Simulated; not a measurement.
# LiF (Fm-3m): V_F, q = +1, part 2 of 2

Aim: the structure, spin and electronic states of V_F in LiF (Fm-3m) with charge +1. The model is a cell of 54 host atoms with 1 F taken out.

Plane-wave PAW DFT, PBEsol and HSE06; relaxation and single points of a defect supercell at fixed charge in a uniform background.

So far: The structure; Geometry, PBEsol.

### Step 3. Relaxation, HSE06

Level of this step: plane-wave PAW DFT, HSE06; relaxation of all atoms of a supercell at fixed charge in a uniform background; PAW set soft_1.

A change of functional changes the forces, most of all where a carrier localises, so the structure is relaxed again under HSE06.

The sampling is now the zone centre alone.

qp1.hrelax/input.yaml reads:

```yaml
crystal:
  checkpoint: "../qp1.relax.run"
  host: checkpoint
total_charge: 1
basis:
  ecutwfc: 420
  xc_grid: 2
hamiltonian:
  xc: hse06
  pseudopotentials: { kind: paw, paw: { folder: soft_1 } }
kpoints:
  mp_grid: { grid: [1, 1, 1] }
scf:
  occupations: { method: fixed }
  max_iter: 60
output:
  forces: true
  charged_corrections:
    epsilon: 2.09
    static_epsilon: 9.46
    defect_position: [0.5, 0.5, 0.5]
relax:
  f_tol: 0.03
  max_steps: 40
  escape_saddle: false
checkpoint:
  read: "../qp1.relax.run"
  write: "../qp1.hrelax.run"
  compress: false
  write_wavefunctions: true
  write_every: 100000
```

Command:

```sh
> dft run input.yaml --threads 8 --pin off --max-ram 18841MiB --backend cpu --events-out ev --progress --plain --runs-dir out
```

Numbers of over 12 decimals in the logs are rounded to 6 here.

What it wrote:

```text
[...]
Warning: checkpoint.read: hamiltonian.xc differs: saved pbesol, current hse06; the SCF iterates under this deck's functional from the saved state
crystal.checkpoint: the structure is that of <dir>, a `relax` run, at its step 4: its result, under pbesol at a charge of 1 e; 53 atoms read, 0 with a starting moment; this deck's functional is hse06; crystal.structure_sha256 for this input is
exact exchange: scf.exx.singularity resolves to wigner_seitz, which cuts the screened interaction at the faces of the exchange supercell's Wigner-Seitz cell, so that each pair interacts once, at the shortest of its separations (the periodic images that this [...]
[...]
davidson cushion auto → on  (no smearing: the cushion is to keep the highest requested band from converging to the state above it; pin scf.eigensolver.cushion to override)
Crystal: 53 atoms, lattice volume = 434.138 Å³
Basis set: ecut = 420 eV, 8441 PW (Γ), exchange–correlation on 120×120×120 points (8 copies of the dense FFT grid, shifted against one another)
Bands: 184, of which v1, the nominal top of the filled ones, is band 131 counted from 1 (130 counted from 0)
Symmetry: 1 space group operations
[...]
k-points: 1
[...]
iter 1 solved again at ethr=2.22e-4 eV; its pass at ethr=1.00e-1 eV (dr2=5.82e-1 eV) is discarded
[...]
SCF iter   7: F=-26630.727420 eV  HF=-26630.727420 eV  |F-HF|=1.78e-8  |Δ(HF+E_count)|=   4.94e-7  Δρ=2.81e-6  dr2=1.40e-8  ethr=1.47e-10  ⟨swp⟩=5.0  Hψ=577  notcnv=0
SCF 1 converged in 7 iterations: F = -26630.727420 eV  dr2 = 1.40e-8
[...]
Exchange kernel: α = 0.2500, screened, ω = 0.2079 Å⁻¹, Wigner–Seitz truncation, v(0) = 756.1773 eV·Å³, q-mesh 1×1×1, nearest image of the exchange supercell L = 8.50 Å, pair-density grid 36×36×36, without the augmentation charges, whose exchange is taken in [...]
Frozen-core exchange: fock
[...]
SCF iter   7: F=-26629.506215 eV  HF=-26629.506272 eV  |F-HF|=5.67e-5  |Δ(HF+E_count)|=   8.01e-5  Δρ=2.21e-5  dr2=5.39e-6  ethr=5.65e-9  ⟨swp⟩=4.0  Hψ=650  notcnv=0
SCF 2 stopped early in 7 iterations: F = -26629.506215 eV  dr2 = 5.39e-6
  Residual-converged pass: ⟨swp⟩=2.0  Hψ=352  notcnv=0  max |occ|·‖R‖ = 5.6e-6 eV (tolerance 6.7e-6 eV)  dr2=5.39e-6  dr2_onsite=1.14e-7  max |Δocc| = 0.0e0
hybrid outer 1: dexx = +6.126e-2 eV, tail = 1.13e-4 eV
SCF iter   1: F=—  HF=-26629.507920 eV  |F-HF|=—  |Δ(HF+E_count)|=         —  Δρ=4.98e-5  dr2=7.55e-6  ethr=2.16e-7  ⟨swp⟩=3.0  Hψ=479  notcnv=0
[...]
SCF iter   4: F=-26629.507920 eV  HF=-26629.507920 eV  |F-HF|=6.44e-10  |Δ(HF+E_count)|=   1.71e-8  Δρ=6.26e-7  dr2=9.18e-10  ethr=3.88e-11  ⟨swp⟩=3.0  Hψ=526  notcnv=0
SCF 3 converged in 4 iterations: F = -26629.507920 eV  dr2 = 9.18e-10
[...]
hybrid outer 2: dexx = +1.159e-6 eV, tail = 2.96e-8 eV, Δε = 6.36e-4 eV (about 1.07e-5 eV left of the loop's levels), ΔF = 9.63e-4 eV/Å (tail 1.86e-4)
relax step   1: F+E_penalty+E_count = -26629.50792031 eV  Δ(F+E_penalty+E_count) = +0.000e0 eV  max|allowed force component| = 4.570e-2 eV/Å  Δτ_max = 0.0000 Å  (18 SCF iters, accepted)
[...]
SCF iter   6: F=-26629.508505 eV  HF=-26629.508505 eV  |F-HF|=1.53e-7  |Δ(HF+E_count)|=   3.77e-7  Δρ=3.34e-6  dr2=6.76e-8  ethr=1.07e-11  ⟨swp⟩=3.0  Hψ=959  notcnv=0
SCF 4 converged in 6 iterations: F = -26629.508505 eV  dr2 = 6.76e-8
[...]
hybrid outer 1: dexx = +7.938e-4 eV, tail = 9.74e-7 eV
SCF iter   1: F=—  HF=-26629.508485 eV  |F-HF|=—  |Δ(HF+E_count)|=         —  Δρ=3.03e-6  dr2=4.74e-8  ethr=1.86e-9  ⟨swp⟩=3.0  Hψ=467  notcnv=0
SCF iter   2: F=-26629.508485 eV  HF=-26629.508485 eV  |F-HF|=5.31e-10  |Δ(HF+E_count)|=   1.63e-8  Δρ=1.43e-6  dr2=3.91e-9  ethr=1.72e-11  ⟨swp⟩=4.0  Hψ=549  notcnv=0
SCF 5 converged in 2 iterations: F = -26629.508485 eV  dr2 = 3.91e-9
[...]
relax step   2: F+E_penalty+E_count = -26629.50848460 eV  Δ(F+E_penalty+E_count) = -5.643e-4 eV  max|allowed force component| = 2.419e-2 eV/Å  Δτ_max = 0.0024 Å  (8 SCF iters, accepted)
hybrid SCF converged: 2 outer / 8 inner (+0 warm-up), last move |dexx| = 1.56e-8 eV, tail = 8.90e-9 eV
Stability not checked: this state was not tested for a lower state beside it, because the functional holds exact exchange (a hybrid, or Hartree-Fock), whose exchange loop this test does not read (fock_operator; see scf.lower_state_search)
Free energy (F): -26629.508485 eV
[...]
Internal energy: -26629.508485 eV  (E = F + TS)
E sigma→0 (E₀):  -26629.508485 eV
Fermi energy:    -0.775217 eV
[...]
--- Forces (eV/Å), atoms counted from 1 ---
  atom   1  Li     0.00036003    -0.00019866    -0.00036215
  atom   2  F     -0.00102036    -0.00114381    -0.00075853
  [... 7 atoms left out ...]
  atom  10  F     -0.00018809     0.00345146     0.00383330
  [... 5 atoms left out ...]
  atom  16  F     -0.00481337     0.00456306     0.00026764
  [... 9 atoms left out ...]
  atom  26  F      0.00338019     0.00383076     0.00033402
  [... 1 atom left out ...]
  atom  28  Li     0.00115019     0.00031211    -0.02361987
  [... 2 atoms left out ...]
  atom  31  F     -0.00004128     0.00452206    -0.00474191
  atom  32  Li    -0.00001269    -0.02379969     0.00089686
  [... 1 atom left out ...]
  atom  34  Li     0.02369088     0.00001744    -0.00059492
  [... 9 atoms left out ...]
  atom  44  Li    -0.02396286    -0.00009214     0.00099424
  [... 1 atom left out ...]
  atom  46  Li     0.00038782     0.02419126    -0.00005801
  [... 3 atoms left out ...]
  atom  50  Li    -0.00030058    -0.00037707     0.02349786
  [... 3 atoms left out ...]
  max |Σ_I F_I| component: 1.32e-4 eV/Å
--- Charged-cell corrections in eV (Makov–Payne, q = +1.000 e, ε = 9.460) ---
[...]
E_corr1          = +0.290309  (monopole, q²α_M/2εL)
[...]
--- Band table (eV) ---
[...]
guard bands above this table: 17 of the run's 184 bands. The solve was not asked for them (output.publish_guard_bands: true or output.eigenvalues: true publishes all)
--- Relaxed structure (2 steps of the walk, 2 accepted, 0 SCFs on fresh bases) ---
  F+E_penalty+E_count = -26629.50848460 eV   max|allowed force component| = 2.419e-2 eV/Å
  atoms:
    - { symbol: Li, position: [0.000292, -0.000600, 0.000923] }
    - { symbol: F, position: [0.166602, 0.165729, 0.167287] }
    [... 7 atoms left out ...]
    - { symbol: F, position: [0.173919, 0.499394, 0.500971] }
    [... 5 atoms left out ...]
    - { symbol: F, position: [0.173869, 0.825770, 0.500955] }
    [... 9 atoms left out ...]
    - { symbol: F, position: [0.500240, 0.499406, 0.174617] }
    [... 1 atom left out ...]
    - { symbol: Li, position: [0.316809, 0.315896, 0.684389] }
    [... 2 atoms left out ...]
    - { symbol: F, position: [0.500258, 0.825784, 0.174552] }
    - { symbol: Li, position: [0.316769, 0.682844, 0.317513] }
    [... 1 atom left out ...]
    - { symbol: Li, position: [0.316803, 0.682879, 0.684381] }
    [... 9 atoms left out ...]
    - { symbol: Li, position: [0.683699, 0.315913, 0.317516] }
    [... 1 atom left out ...]
    - { symbol: Li, position: [0.683724, 0.315931, 0.684375] }
    [... 3 atoms left out ...]
    - { symbol: Li, position: [0.683734, 0.682871, 0.317463] }
    [... 3 atoms left out ...]
```

Run time: 18 s. Hardware: 8 threads of Arm Neoverse V2, shared host; peak memory 0.95 GiB.

No atom moved by 0.005 Å in the relaxation.

The largest force component ends at 0.0242 eV/Å, within the tolerance of 0.03 eV/Å. The energy fell by 0.00 eV.

The atoms nearest to the centre after the run:

```
atom  distance (Å)
Li32         2.198
Li44         2.203
Li50         2.203
Li34         2.207
Li28         2.207
Li46         2.212
 F26         2.767
 F31         2.767
 F10         2.770
 F16         2.770
 F43         2.771
 F33         2.773
 F22         2.774
 F45         2.777
 F12         2.777
 F39         2.778
```

### Step 4. Single point on the relaxed structure

This run also reports how far each state near the gap is spread.

qp1.hyb/input.yaml reads:

```yaml
crystal:
  checkpoint: "../qp1.hrelax.run"
  host: checkpoint
total_charge: 1
basis:
  ecutwfc: 420
  xc_grid: 2
hamiltonian:
  xc: hse06
  pseudopotentials: { kind: paw, paw: { folder: soft_1 } }
kpoints:
  mp_grid: { grid: [1, 1, 1] }
scf:
  occupations: { method: fixed }
  max_iter: 60
output:
  forces: true
  charged_corrections:
    epsilon: 2.09
    static_epsilon: 9.46
    defect_position: [0.5, 0.5, 0.5]
  eigenvalues: true
  eigenstates: { localisation: true }
  populations: true
checkpoint:
  read: "../qp1.hrelax.run"
  write: "../qp1.hyb.run"
  compress: false
  write_wavefunctions: false
  write_every: 100000
```

What it wrote:

```text
[...]
Crystal: 53 atoms, lattice volume = 434.138 Å³
Basis set: ecut = 420 eV, 8441 PW (Γ), exchange–correlation on 120×120×120 points (8 copies of the dense FFT grid, shifted against one another)
Bands: 184, of which v1, the nominal top of the filled ones, is band 131 counted from 1 (130 counted from 0)
Symmetry: 1 space group operations
[...]
k-points: 1
[...]
Stability of the state it starts from, as read at its close in the unpolarized treatment: not read, because the functional holds exact exchange (a hybrid, or Hartree-Fock), whose exchange loop this test does not read (fock_operator)
[...]
Frozen-core exchange: fock
[...]
SCF iter   2: F=-26629.508485 eV  HF=-26629.508485 eV  |F-HF|=1.16e-10  |Δ(HF+E_count)|=  3.09e-10  Δρ=7.40e-7  dr2=6.26e-10  ethr=4.03e-12 (applied; sched 1.12e-12)  ⟨swp⟩=3.0  Hψ=415  notcnv=0
SCF 1 converged in 2 iterations: F = -26629.508485 eV  dr2 = 6.26e-10
[...]
[... 3 atoms left out ...]
  atom  50  Li    -0.00030042    -0.00037660     0.02349538
  [... 3 atoms left out ...]
  max |Σ_I F_I| component: 1.48e-5 eV/Å
--- Charged-cell corrections in eV (Makov–Payne, q = +1.000 e, ε = 2.090 of the electrons, 9.460 with the ions) ---
[...]
E_corr1          = +1.314032  (monopole, q²α_M/2εL)
  F Makov-Payne    = n/a  (the rows are of the electrons' constant alone; dft place-levels tells what screens the charge)
[...]
--- Band table (eV) ---
[...]
--- Löwdin populations: 53 sites ---
  site symbol       q [e]
     0     Li      2.2037
     1      F      7.7396
  [... 7 atoms left out ...]
     9      F      7.7379
  [... 5 atoms left out ...]
    15      F      7.7379
  [... 9 atoms left out ...]
    25      F      7.7379
  [... 1 atom left out ...]
    27     Li      2.1935
  [... 2 atoms left out ...]
    30      F      7.7379
    31     Li      2.1935
  [... 1 atom left out ...]
    33     Li      2.1935
  [... 9 atoms left out ...]
    43     Li      2.1935
  [... 1 atom left out ...]
    45     Li      2.1935
  [... 3 atoms left out ...]
    49     Li      2.1935
  [... 3 atoms left out ...]
  spilling = 0.004860 (of n_electrons = 262.000000)
[key lines of the parts left out:]
Free energy (F): -26629.508485 eV
Fermi energy:    -0.775220 eV
```

It took 8.4 s on 8 threads; peak memory 0.96 GiB.

States next to the filling edge at the first k-point, on the run's own zero (eigenstates.tsv). The participation number counts the atoms that a state is spread over, of 53; bands count from 0.

```
spin  band  energy (eV)  occupation  participation  largest share on  share
both   125       -0.884        2.00           13.5                F2   0.14
both   126       -0.883        2.00           13.8                F4   0.13
both   127       -0.883        2.00           14.1                F8   0.13
both   128       -0.775        2.00           26.1                F2   0.06
both   129       -0.775        2.00           26.2                F4   0.06
both   130       -0.775        2.00           26.2               F47   0.06
both   131        8.627        0.00           12.8              Li28   0.11
both   132       11.287        0.00           49.8               Li1   0.03
both   133       12.367        0.00           39.3               F16   0.04
both   134       12.367        0.00           42.5               F47   0.04
both   135       12.367        0.00           39.9               F43   0.04
```

Under HSE06 at the zone centre alone, the highest filled state is spread over 26 of 53 atoms, and the lowest empty one, 9.40 eV above it, is spread over 13 of 53 atoms.

Löwdin populations of the atoms near the centre, and their excess over far atoms of the same element, which can also hold differences between inequivalent host sites (the log counts sites from 0):

```
atom  distance from the centre (Å)  electrons  excess
Li32                          2.20      2.193  -0.012
Li44                          2.20      2.193  -0.012
Li50                          2.20      2.194  -0.012
Li34                          2.21      2.193  -0.012
Li28                          2.21      2.194  -0.012
Li46                          2.21      2.194  -0.012
 F26                          2.77      7.738  -0.003
 F31                          2.77      7.738  -0.003
```

### Step 5. Single point

The energy is taken again at one point at (¼, ¼, ¼), on the same structure.

The sampling is now one point at (¼, ¼, ¼).

qp1.hybq/input.yaml, as its differences from qp1.hyb/input.yaml of step 4:

```diff
@@ -11,3 +11,3 @@
 kpoints:
-  mp_grid: { grid: [1, 1, 1] }
+  mp_grid: { grid: [1, 1, 1], shift: [0.25, 0.25, 0.25] }
 scf:
@@ -22,7 +22,5 @@
   eigenvalues: true
-  eigenstates: { localisation: true }
-  populations: true
 checkpoint:
   read: "../qp1.hrelax.run"
-  write: "../qp1.hyb.run"
+  write: "../qp1.hybq.run"
   compress: false
```

What it wrote:

```text
[...]
Warning: kpoints.mp_grid.shift: disabling space-group detection — at a shift other than 0 and half a step a hybrid functional's run that is held to the crystal's symmetry can end above its lowest state, and by default nothing tells of it, so the full k-mesh [...]
[...]
Crystal: 53 atoms, lattice volume = 434.138 Å³
Basis set: ecut = 420 eV, 8441 PW (Γ), exchange–correlation on 120×120×120 points (8 copies of the dense FFT grid, shifted against one another)
Bands: 184, of which v1, the nominal top of the filled ones, is band 131 counted from 1 (130 counted from 0)
Symmetry: 1 space group operations
k-points: 1
[...]
SCF iter   4: F=-26630.986628 eV  HF=-26630.986914 eV  |F-HF|=2.86e-4  |Δ(HF+E_count)|=   1.55e-3  Δρ=6.25e-4  dr2=8.86e-4  ethr=3.22e-6  ⟨swp⟩=3.0  Hψ=409  notcnv=0
SCF 1 stopped early in 4 iterations: F = -26630.986628 eV  dr2 = 8.86e-4
[...]
Frozen-core exchange: fock
[...]
--- Forces (eV/Å), atoms counted from 1 ---
  atom   1  Li     0.00036569    -0.00019670    -0.00036302
  atom   2  F     -0.00098932    -0.00109974    -0.00073203
  [... 7 atoms left out ...]
  atom  10  F     -0.00035320     0.00270229     0.00305335
  [... 5 atoms left out ...]
  atom  16  F     -0.00098659     0.00076460     0.00027703
  [... 9 atoms left out ...]
  atom  26  F      0.00267768     0.00309750     0.00015302
  [... 1 atom left out ...]
  atom  28  Li    -0.00051843    -0.00136939    -0.01891356
  [... 2 atoms left out ...]
  atom  31  F     -0.00004880     0.00076864    -0.00095828
  atom  32  Li    -0.00168661    -0.01908989    -0.00078120
  [... 1 atom left out ...]
  atom  34  Li     0.01898492     0.00169430     0.00107657
  [... 9 atoms left out ...]
  atom  44  Li    -0.01925313    -0.00176588    -0.00068553
  [... 1 atom left out ...]
  atom  46  Li     0.00206342     0.01948130     0.00161910
  [... 3 atoms left out ...]
  atom  50  Li     0.00137902     0.00129933     0.01879003
  [... 3 atoms left out ...]
  max |Σ_I F_I| component: 2.94e-5 eV/Å
[...]
E_corr1          = +1.314032  (monopole, q²α_M/2εL)
[...]
--- Band table (eV) ---
[...]
[key lines of the parts left out:]
Free energy (F): -26629.726175 eV
Fermi energy:    -0.802062 eV
```

The job ended after 26 s (8 threads; peak memory 1.1 GiB; 3.1 min of CPU time).

Under HSE06 at one point at (¼, ¼, ¼) the largest force component on this structure is 0.02 eV/Å. Filled and empty levels lie 9.52 eV apart.

From the caveats of place-levels on the HSE06 run of this state at one point at (¼, ¼, ¼), each cut to its opening words:

- charge +1: how wide its charge is, is not read beside other atoms or cores, and a band state would take no correction
- charge +1: its alignment with the host at atomic sites is doubtful: the cell is too small to show whether the defect's potential has decayed: take a larger one

### Step 6. What came out

```json
{
  "charge": "+1",
  "total moment": "none, the run has no spin polarisation",
  "energy gained in the first finished relaxation of this state as set up": "1.48 eV, from the randomly displaced start",
  "largest displacement from the ideal sites (HSE06)": "0.20 Å, counted against the far atoms",
  "atoms nearest to the centre (HSE06)": "Li 2.20, Li 2.20, Li 2.20, Li 2.21, Li 2.21, Li 2.21 Å",
  "correction by place-levels, image charge and alignment (HSE06)": "0.12 eV",
  "highest filled state at the first k-point": "spread over 26 of 53 atoms",
  "lowest empty state at the first k-point": "9.40 eV above it, spread over 13 of 53 atoms"
}
```

What this shows: At charge +1 the cell relaxes by 1.48 eV from its start (a figure that depends in part on that start) in its first finished relaxation; after the last one (HSE06) atoms stand up to 0.20 Å from the ideal sites; at the first k-point the highest filled state is spread over 26 of 53 atoms and the lowest empty one lies 9.40 eV above it. place-levels (HSE06) holds charge +1 at 0 μB, and puts (+1/0) at 7.62 eV above the valence top, with a gap of 11.55 eV. The energy fell by 1.478 eV from the randomly displaced start; against the sites as typed, Li50 ends farthest off, by 0.20 Å, once the mean shift is taken out. Limits: one k-point off the zone centre stands for the whole zone; the images are only 8.5 Å apart.

[Logs are printed without paths, hosts, clocks, repeated set-up lines and the standing remarks that a program may print on its own settings, such as how far it seeks lower states.]

[Hosts, paths, dates, database ids (printed as entryN), source tags and the programs' standing remarks are cut or masked in the printed files.]

[A defect's name tells the site on which it was built; relaxed atoms can leave that site.]

[For some hosts the program warned that the k-mesh of the response run may be too coarse for force constants and the static dielectric constant; such warnings are not shown here.]
